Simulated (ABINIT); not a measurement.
# A GW chain in ABINIT: TlBr (Pm-3m), part 2 of 3

Wanted: ground state, empty states, screening and self-energy for TlBr (Pm-3m).

ABINIT 10.8.3; PBE and many-body steps on it, plane waves. Known limits of the many-body steps: not at the basis limit; no spin-orbit coupling; coarse k mesh.

So far. Step 2 (Ground state): The gap is direct, at (0.500, 0.000, 0.000).

## Step 3: Bands along the symmetry lines

Level of this step: DFT, PBE, plane waves, norm-conserving pseudopotentials (ABINIT).

Levels along a band path, at the cheap level, show where the edges lie and whether the meshes to come will hold them.

Contents of run.abi:

```
acell 3*1.0 Angstrom
rprim 
  3.980000000000 0.000000000000 0.000000000000
  0.000000000000 3.980000000000 0.000000000000
  0.000000000000 0.000000000000 3.980000000000
ntypat 2
znucl 81 35
natom 2
typat 1 2
xred 
  0.000000000000 0.000000000000 0.000000000000
  0.500000000000 0.500000000000 0.500000000000
pp_dirpath "pseudos"
pseudos "Tl.upf, Br.upf"
ecut 34
iscf -2
irdden 1
kptopt 0
nkpt 50
kpt 
  0.00000000 0.00000000 0.00000000
  0.00000000 0.06250000 0.00000000
  0.00000000 0.12500000 0.00000000
  0.00000000 0.18750000 0.00000000
  0.00000000 0.25000000 0.00000000
  0.00000000 0.31250000 0.00000000
  0.00000000 0.37500000 0.00000000
  0.00000000 0.43750000 0.00000000
  0.00000000 0.50000000 0.00000000
  0.06250000 0.50000000 0.00000000
  0.12500000 0.50000000 0.00000000
  0.18750000 0.50000000 0.00000000
  0.25000000 0.50000000 0.00000000
  0.31250000 0.50000000 0.00000000
  0.37500000 0.50000000 0.00000000
  0.43750000 0.50000000 0.00000000
  0.50000000 0.50000000 0.00000000
  0.43750000 0.43750000 0.00000000
  0.37500000 0.37500000 0.00000000
  0.31250000 0.31250000 0.00000000
  0.25000000 0.25000000 0.00000000
  0.18750000 0.18750000 0.00000000
  0.12500000 0.12500000 0.00000000
  0.06250000 0.06250000 0.00000000
  0.00000000 0.00000000 0.00000000
  0.06250000 0.06250000 0.06250000
  0.12500000 0.12500000 0.12500000
  0.18750000 0.18750000 0.18750000
  0.25000000 0.25000000 0.25000000
  0.31250000 0.31250000 0.31250000
  0.37500000 0.37500000 0.37500000
  0.43750000 0.43750000 0.43750000
  0.50000000 0.50000000 0.50000000
  0.43750000 0.50000000 0.43750000
  0.37500000 0.50000000 0.37500000
  0.31250000 0.50000000 0.31250000
  0.25000000 0.50000000 0.25000000
  0.18750000 0.50000000 0.18750000
  0.12500000 0.50000000 0.12500000
  0.06250000 0.50000000 0.06250000
  0.00000000 0.50000000 0.00000000
  0.50000000 0.50000000 0.50000000
  0.50000000 0.50000000 0.43750000
  0.50000000 0.50000000 0.37500000
  0.50000000 0.50000000 0.31250000
  0.50000000 0.50000000 0.25000000
  0.50000000 0.50000000 0.18750000
  0.50000000 0.50000000 0.12500000
  0.50000000 0.50000000 0.06250000
  0.50000000 0.50000000 0.00000000
istwfk *1
nband 26
nbdbuf 2
tolwfr 1e-08
nstep 40
prtwf 0
prtvol 0
indata_prefix "in"
outdata_prefix "out"
tmpdata_prefix "tmp"
```

Run with:

```
$ OMP_NUM_THREADS=1 mpirun -n 8 abinit run.abi > log
```

Numbers of over 12 decimals in the logs are rounded to 6 here.

Output:

```text
.Version 10.8.3 of ABINIT. v10.8.2 released Aug 2026.

 Symmetries : space group Pm -3 m (#221); Bravais cP (primitive cubic)
[... echo of the input left out ...]
== DATASET  1 ==================================================================
-   mpi_nproc: 8, omp_nthreads: 1 (-1 if OMP is not activated)

--- !DatasetInfo
iteration_state: {dtset: 1, }
dimensions: {natom: 2, nkpt: 50, mband: 26, nsppol: 1, nspinor: 1, nspden: 1, mpw: 4068, }
cutoff_energies: {ecut:  34.0, pawecutdg:  -1.0, }
electrons: {nelect:   3.80000000E+01, charge:   0.00000000E+00, occopt:   1.00000000E+00, tsmear:   1.00000000E-02, }

 Real(R)+Recip(G) space primitive vectors, cartesian coordinates (Bohr,Bohr^-1):
 R(1)=  7.5211100  0.0000000  0.0000000  G(1)=  0.1329591  0.0000000  0.0000000
 R(2)=  0.0000000  7.5211100  0.0000000  G(2)=  0.0000000  0.1329591  0.0000000
 R(3)=  0.0000000  0.0000000  7.5211100  G(3)=  0.0000000  0.0000000  0.1329591
 Unit cell volume ucvol=  4.2544735E+02 bohr^3
 Angles (23,13,12)=  9.00000000E+01  9.00000000E+01  9.00000000E+01 degrees

 getcut: wavevector=  0.0000  0.0000  0.0000  ngfft=  40  40  40
         ecut(hartree)=     34.000   => boxcut(ratio)=   2.02616

--- Pseudopotential description ------------------------------------------------
- Tl Generated using ONCVPSP code by D. R. Hamann
- 81.00000  21.00000  220201                  znucl, zion, pspdat
12 -101130 3 -1 2026                          pspcod,pspxc,lmax,lloc,mmax
     nproj     2     2     2     1
  pspatm : epsatm=   25.91746799
         --- l  ekb(1:nproj) -->
             0   15.652818    1.765788
             1    7.550351    1.235040
             2    3.870454    0.539641
             3    7.670230
 pspatm: atomic psp has been read  and splines computed

- Br Generated using ONCVPSP code by D. R. Hamann
- 35.00000  17.00000  171031                  znucl, zion, pspdat
12 -101130 2 -1 1098                          pspcod,pspxc,lmax,lloc,mmax
     nproj     2     2     2     0
  pspatm : epsatm=   32.00824270
         --- l  ekb(1:nproj) -->
[...]
pspatm: atomic psp has been read  and splines computed

--------------------------------------------------------------------------------

================================================================================
 prteigrs : about to open file out_EIG
 Non-SCF case, kpt    1 (  0.00000  0.00000  0.00000), residuals and eigenvalues=
  5.05E-09  2.85E-09  3.17E-09  7.59E-09  2.13E-09  4.49E-09  7.16E-09  1.18E-09
  4.45E-09  5.03E-09  1.44E-09  5.18E-09  4.48E-09  7.27E-09  4.97E-09  3.92E-09
  2.69E-09  4.78E-09  9.86E-09  4.32E-09  8.67E-09  3.03E-09  7.12E-09  6.64E-09
  1.83E-06  5.19E-07
 -4.4699E+00 -2.4528E+00 -2.4528E+00 -2.4528E+00 -2.0452E+00 -2.0452E+00
 -2.0452E+00 -2.0452E+00 -2.0452E+00 -3.6422E-01 -2.3094E-01 -2.3094E-01
 -2.2448E-01 -2.2448E-01 -2.2448E-01 -3.0160E-02  9.2786E-02  9.2786E-02
[...]
5.5074E-01  6.3585E-01
 Non-SCF case, kpt    2 (  0.00000  0.06250  0.00000), residuals and eigenvalues=
[...]
Non-SCF case, kpt    3 (  0.00000  0.12500  0.00000), residuals and eigenvalues=
[...]
Non-SCF case, kpt   49 (  0.50000  0.50000  0.06250), residuals and eigenvalues=
[...]
Non-SCF case, kpt   50 (  0.50000  0.50000  0.00000), residuals and eigenvalues=
[...]
-2.2607E-01 -2.2462E-01 -2.2258E-01  2.9607E-03  3.3068E-02  3.3068E-02
  1.1421E-01  3.1966E-01  3.1966E-01  4.1216E-01  4.2356E-01  5.2094E-01
[...]
--- !ResultsGS
iteration_state: {dtset: 1, }
comment   : Summary of ground state results
lattice_vectors:
- [  7.5211100,   0.0000000,   0.0000000, ]
- [  0.0000000,   7.5211100,   0.0000000, ]
- [  0.0000000,   0.0000000,   7.5211100, ]
lattice_lengths: [   7.52111,    7.52111,    7.52111, ]
lattice_angles: [ 90.000,  90.000,  90.000, ] # degrees, (23, 13, 12)
lattice_volume:   4.2544735E+02
convergence: {deltae:  0.000E+00, res2:  0.000E+00, residm:  9.991E-09, diffor:  0.000E+00, }
etotal    :  -3.26493467E+02
entropy   :   0.00000000E+00
fermie    :   1.40602578E-01
cartesian_stress_tensor: null
pressure_GPa: null
xred      :
- [  0.0000E+00,   0.0000E+00,   0.0000E+00, Tl]
- [  5.0000E-01,   5.0000E-01,   5.0000E-01, Br]
cartesian_forces: null
force_length_stats: {min: null, max: null, mean: null, }

 Integrated electronic density in atomic spheres:
 ------------------------------------------------
 Atom  Sphere_radius  Integrated_density
[...]
================================================================================

 ----iterations are completed or convergence reached----

 Mean square residual over all n,k,spin=   52.140E-10; max=  99.907E-10
 reduced coordinates (array xred) for    2 atoms
       0.000000000000      0.000000000000      0.000000000000
       0.500000000000      0.500000000000      0.500000000000

 cartesian coordinates (angstrom) at end:
    1      0.000000     0.000000     0.000000
    2      1.990000     1.990000     1.990000
 length scales=  1.889726125908  1.889726125908  1.889726125908 bohr
              =  1.000000000000  1.000000000000  1.000000000000 angstroms
 prteigrs : about to open file out_EIG
 Eigenvalues (hartree) for nkpt=  50  k points:
 kpt#   1, nband= 26, wtk=  1.00000, kpt=  0.0000  0.0000  0.0000 (reduced coord)
[...]
kpt#   2, nband= 26, wtk=  1.00000, kpt=  0.0000  0.0625  0.0000 (reduced coord)
[...]
kpt#   3, nband= 26, wtk=  1.00000, kpt=  0.0000  0.1250  0.0000 (reduced coord)
[...]
kpt#  49, nband= 26, wtk=  1.00000, kpt=  0.5000  0.5000  0.0625 (reduced coord)
[...]
0.53178    0.54035
 kpt#  50, nband= 26, wtk=  1.00000, kpt=  0.5000  0.5000  0.0000 (reduced coord)
[...]
-2.04516   -0.35139   -0.22828   -0.22607   -0.22607   -0.22462   -0.22258    0.00296
   0.03307    0.03307    0.11421    0.31966    0.31966    0.41216    0.42356    0.52094
   0.52729    0.52729

== END DATASET(S) ==============================================================
================================================================================

 -outvars: echo values of variables after computation  --------
            nband          26
             nkpt          50
          spgroup         221
 [... the other variables as echoed above ...]

 Calculation completed.
```

Elapsed: 12 s, on 8 MPI ranks of Intel Xeon Platinum 8488C (Sapphire Rapids), shared host; peak memory 0.62 GiB; 97 s of CPU time.

This step gave:

```
gap                        : 1.863 eV
k of the valence top       : 0, 0.5, 0
k of the conduction bottom : 0, 0.5, 0
least direct gap           : 1.863 eV
```

The gap is 1.863 eV, as in the run before at this level.

Electronic bands along the path, in eV, zero at the top of the highest filled band:

| point | band 16 | band 17 | band 18 | band 19 | band 20 | band 21 | band 22 | band 23 |
| --- | --- | --- | --- | --- | --- | --- | --- | --- |
| Γ | -4.65 | -1.30 | -1.30 | -1.30 | 7.02 | 7.02 | 7.23 | 7.23 |
| halfway | -5.10 | -1.07 | -1.07 | -0.92 | 4.08 | 6.49 | 6.49 | 7.40 |
| X | -5.53 | -0.80 | -0.80 | 0.00 | 1.86 | 5.77 | 5.77 | 8.02 |
| halfway | -4.99 | -2.10 | -1.12 | -0.76 | 3.40 | 5.11 | 6.39 | 8.68 |
| M | -3.75 | -2.93 | -2.93 | -0.72 | 4.87 | 4.87 | 7.39 | 7.70 |
| halfway | -4.98 | -2.18 | -0.92 | -0.37 | 3.63 | 5.45 | 6.50 | 8.65 |
| Γ | -4.65 | -1.30 | -1.30 | -1.30 | 7.02 | 7.02 | 7.23 | 7.23 |
| halfway | -4.73 | -1.84 | -1.84 | -0.57 | 4.45 | 4.45 | 4.91 | 9.99 |
| R | -2.75 | -1.92 | -1.92 | -1.92 | 2.15 | 2.15 | 2.15 | 12.81 |
| halfway | -4.47 | -2.07 | -1.43 | -1.39 | 3.49 | 3.64 | 5.83 | 9.76 |
| X | -5.53 | -0.80 | -0.80 | 0.00 | 1.86 | 5.77 | 5.77 | 8.02 |
| jump to R | -2.75 | -1.92 | -1.92 | -1.92 | 2.15 | 2.15 | 2.15 | 12.81 |
| halfway | -3.34 | -2.49 | -2.49 | -1.38 | 3.42 | 3.42 | 4.13 | 9.71 |
| M | -3.75 | -2.93 | -2.93 | -0.72 | 4.87 | 4.87 | 7.39 | 7.70 |

The electronic bands as a text plot (rows in eV, shown from -8.0 to 7.2 only):

```
    6.9 |+++         +  +++   +++++                             +
    6.3 |+  +++    ++      +++ +++ +++               ++++      +
    5.6 | +    ++++         ++++                    +   ++
    5.0 |  +       +++++++++         ++++++           ++      + +
    4.4 |   +        +  ++    +         ++        ++ +       + +
    3.7 |                 ++++            +++    +  +         +
    3.1 |    +     ++                      ++    +++ +++    ++
    2.5 |     +   +                          +  ++      + ++
    1.8 |      +++                            ++         +
    1.2 |
    0.6 |
   -0.1 |      ****         **        **                **
   -0.7 |   ********************     *  **           *****     **
   -1.3 |****     * *     *   ********    *       ******    ***
   -2.0 |          ***      ***       ****************    **
   -2.6 |            ** ****                  ***         * *****
   -3.2 |              *                     *   *         ****
   -3.9 |             ****                 **     **           **
   -4.5 |**          *    *     *****   ***         *
   -5.1 |  ****   ***      *****     ***             ***
   -5.8 |      ***                                      **
   -6.4 |
   -7.0 |
   -7.7 |
         Γ      X      M          Γ            R        X|R     M
```

## Step 4: Empty states on the mesh, 4×4×4 mesh, 361 bands

The sums over transitions need many empty states on a uniform mesh; this step solves for them.

Contents of run.abi:

```
acell 3*1.0 Angstrom
rprim 
  3.980000000000 0.000000000000 0.000000000000
  0.000000000000 3.980000000000 0.000000000000
  0.000000000000 0.000000000000 3.980000000000
ntypat 2
znucl 81 35
natom 2
typat 1 2
xred 
  0.000000000000 0.000000000000 0.000000000000
  0.500000000000 0.500000000000 0.500000000000
pp_dirpath "pseudos"
pseudos "Tl.upf, Br.upf"
ecut 34
ngkpt 4 4 4
nshiftk 1
shiftk 0 0 0
kptopt 1
chksymbreak 0
irdden 1
istwfk *1
nband 361
prtvol 0
optdriver 6
gwr_task "HDIAGO"
paral_kgb 0
occopt 1
indata_prefix "in"
outdata_prefix "out"
tmpdata_prefix "tmp"
```

Output:

```text
[banner, memory and clock lines left out]
.Version 10.8.3 of ABINIT. v10.8.2 released Aug 2026.

 Symmetries : space group Pm -3 m (#221); Bravais cP (primitive cubic)
[... echo of the input left out ...]
== DATASET  1 ==================================================================
-   mpi_nproc: 8, omp_nthreads: 1 (-1 if OMP is not activated)

--- !DatasetInfo
iteration_state: {dtset: 1, }
dimensions: {natom: 2, nkpt: 10, mband: 361, nsppol: 1, nspinor: 1, nspden: 1, mpw: 4068, }
cutoff_energies: {ecut:  34.0, pawecutdg:  -1.0, }
electrons: {nelect:   3.80000000E+01, charge:   0.00000000E+00, occopt:   1.00000000E+00, tsmear:   1.00000000E-02, }

.Using double precision arithmetic; gwpc =  8

- Reading GS density from: in_DEN

--- Pseudopotential description ------------------------------------------------
- Tl Generated using ONCVPSP code by D. R. Hamann
- 81.00000  21.00000  220201                  znucl, zion, pspdat
12 -101130 3 -1 2026                          pspcod,pspxc,lmax,lloc,mmax
     nproj     2     2     2     1
  pspatm : epsatm=   25.91746799
         --- l  ekb(1:nproj) -->
             0   15.652818    1.765788
             1    7.550351    1.235040
             2    3.870454    0.539641
             3    7.670230
 pspatm: atomic psp has been read  and splines computed

- Br Generated using ONCVPSP code by D. R. Hamann
- 35.00000  17.00000  171031                  znucl, zion, pspdat
12 -101130 2 -1 1098                          pspcod,pspxc,lmax,lloc,mmax
     nproj     2     2     2     0
  pspatm : epsatm=   32.00824270
         --- l  ekb(1:nproj) -->
             0    8.479780    0.885943
             1    5.489786    0.992404
             2   -9.090900   -4.055053
 pspatm: atomic psp has been read  and splines computed

   2.20117701E+03                                ecore*ucvol(ha*bohr**3)

 Total charge density [el/Bohr^3]
)     Maximum=    2.4070E+00  at reduced coord.    0.5250    0.5500    0.5750
)     Minimum=    7.9497E-04  at reduced coord.    0.5000    0.5000    0.5000
   Integrated=    3.8000E+01

 === KS gaps after direct diagonalization ===
 Direct band gap semiconductor
 Fundamental gap:     1.862 (eV)
   VBM:     3.826 (eV) at k: [ 5.0000E-01,  0.0000E+00,  0.0000E+00]
   CBM:     5.688 (eV) at k: [ 5.0000E-01,  0.0000E+00,  0.0000E+00]
 Direct gap:         1.862 (eV) at k: [ 5.0000E-01,  0.0000E+00,  0.0000E+00]

== END DATASET(S) ==============================================================

 -outvars: echo values of variables after computation  --------
           etotal      0.0000000000E+00
            nband         361
             nkpt          10
          spgroup         221
 [... the other variables as echoed above ...]

 Calculation completed.
```

Elapsed: 76 s, on 8 MPI ranks; peak memory 7.5 GiB.

This step gave:

| Quantity | Value |
| --- | --- |
| gap | 1.862 eV |
| k of the valence top | 0.5, 0, 0 |
| k of the conduction bottom | 0.5, 0, 0 |
| least direct gap | 1.862 eV |
| k points computed | 10 |
| lowest point of the top converged band, above the valence top | 167.0748 eV |

On this mesh the gap is 1.862 eV.

## Step 5: Screening, 4×4×4 mesh, 353 bands, screening to 228.6 eV

The RPA dielectric matrix is built and inverted for each q.

This step: RPA screening on PBE, plane waves, norm-conserving pseudopotentials.

run.abi, as its differences from that of step 4:

```diff
@@ -20,10 +20,11 @@
 chksymbreak 0
-irdden 1
 istwfk *1
-nband 361
-prtvol 0
-optdriver 6
-gwr_task "HDIAGO"
-paral_kgb 0
 occopt 1
+irdwfk 1
+optdriver 3
+nband 353
+ecuteps 8.4
+inclvkb 2
+awtr 1
+symchi 1
 indata_prefix "in"
```

Output:

```text
.Version 10.8.3 of ABINIT. v10.8.2 released Aug 2026.

 Symmetries : space group Pm -3 m (#221); Bravais cP (primitive cubic)
[... echo of the input left out ...]
== DATASET  1 ==================================================================
-   mpi_nproc: 8, omp_nthreads: 1 (-1 if OMP is not activated)

--- !DatasetInfo
iteration_state: {dtset: 1, }
dimensions: {natom: 2, nkpt: 10, mband: 353, nsppol: 1, nspinor: 1, nspden: 1, mpw: 4068, }
cutoff_energies: {ecut:  34.0, pawecutdg:  -1.0, }
electrons: {nelect:   3.80000000E+01, charge:   0.00000000E+00, occopt:   1.00000000E+00, tsmear:   1.00000000E-02, }

 SCREENING: Calculation of the susceptibility and dielectric matrices

 Based on a program developped by R.W. Godby, V. Olevano, G. Onida, and L. Reining.
 Incorporated in ABINIT by V. Olevano, G.-M. Rignanese, and M. Torrent.
.Using double precision arithmetic ; gwpc =  8

[... cell and pseudopotentials left out ...]
--------------------------------------------------------------------------------

 ==== K-mesh for the wavefunctions ====
 Number of points in the irreducible wedge :    10
[... list of points left out ...]
 Together with 48 symmetry operations and time-reversal symmetry
 yields    64 points in the full Brillouin Zone.

 ==== Q-mesh for the screening function ====
 Number of points in the irreducible wedge :    10
[... list of points left out ...]
 Together with 48 symmetry operations and time-reversal symmetry
 yields    64 points in the full Brillouin Zone.

 setmesh: FFT mesh size selected  =    30x   30x   30
          total number of points  =        27000

 vcoul_init : cutoff-mode = AUXILIARY_FUNCTION
 q-points for optical limit:   1
     1)      0.000010    0.000020    0.000030

- screening: taking advantage of time-reversal symmetry
- Maximum band index for partially occupied states nbvw = 19
- Remaining bands to be divided among processors   nbcw = 334
- Number of bands treated by each node ~41

 Number of electrons calculated from density =   38.0000; Expected =   38.0000
 average of density, n =  0.089318
 r_s =    1.3878
 omega_plasma =   28.8287 [eV]

 calculating chi0 at frequencies [eV] :
  1    0.000000E+00    0.000000E+00
  2    0.000000E+00    2.882866E+01

--------------------------------------------------------------------------------
  q-point number  1        q = ( 0.000000, 0.000000, 0.000000) [r.l.u.]
--------------------------------------------------------------------------------
[... chi0 elements left out ...]
 For q-point:  0.000010 0.000020 0.000030
  dielectric constant =   6.5270
  dielectric constant without local fields =   7.5530

  Average fulfillment of the sum rule on Im[epsilon] for q-point    1 :    100.61  [%]
[... wings left out ...]
  q-point number  2        q = ( 0.250000, 0.000000, 0.000000) [r.l.u.]
--------------------------------------------------------------------------------
[... chi0 elements left out ...]
  Average fulfillment of the sum rule on Im[epsilon] for q-point    2 :    112.33  [%]

 [... 8 further q-points ...]
```

It took 2.8 min on 8 MPI ranks; peak memory 3.4 GiB.

This step gave:

```yaml
eps_infinity_with_local_fields_on_this_mesh_along_the_program_s_q_direction: 6.527
the_same_without_local_fields: 7.553
plasma_frequency: 28.83 eV
plane_waves_in_the_screening_matrix: 485
```

Local fields lower ε∞ by 14 %. On a Γ-centred mesh this coarse the value itself is usually too large, while a short band sum pulls it down.

(Continued in part 3 of 3.)

[Paths, hosts, dates, memory and timing lines, banners, echoed tables and standing remarks are left out of the program output.]

[Logs are printed without paths, hosts, clocks, repeated set-up lines and the standing remarks that a program may print on its own settings, such as how far it seeks lower states.]

[Runs of the session that timed out or met a known fault of the program may be left out.]

[Hosts, paths, dates, database ids (printed as entryN), source tags and the programs' standing remarks are cut or masked in the printed files.]

[G0W0 gaps are taken among the corrected bands and points alone; a level outside them can change the order at an edge.]

[Where the unnamed code stands beside ABINIT at settings called matched, ABINIT's density can come from a denser mesh and the files from another edition; pairs whose starting gaps differed by over 0.03 eV were left out, so agreement reads better than it is.]
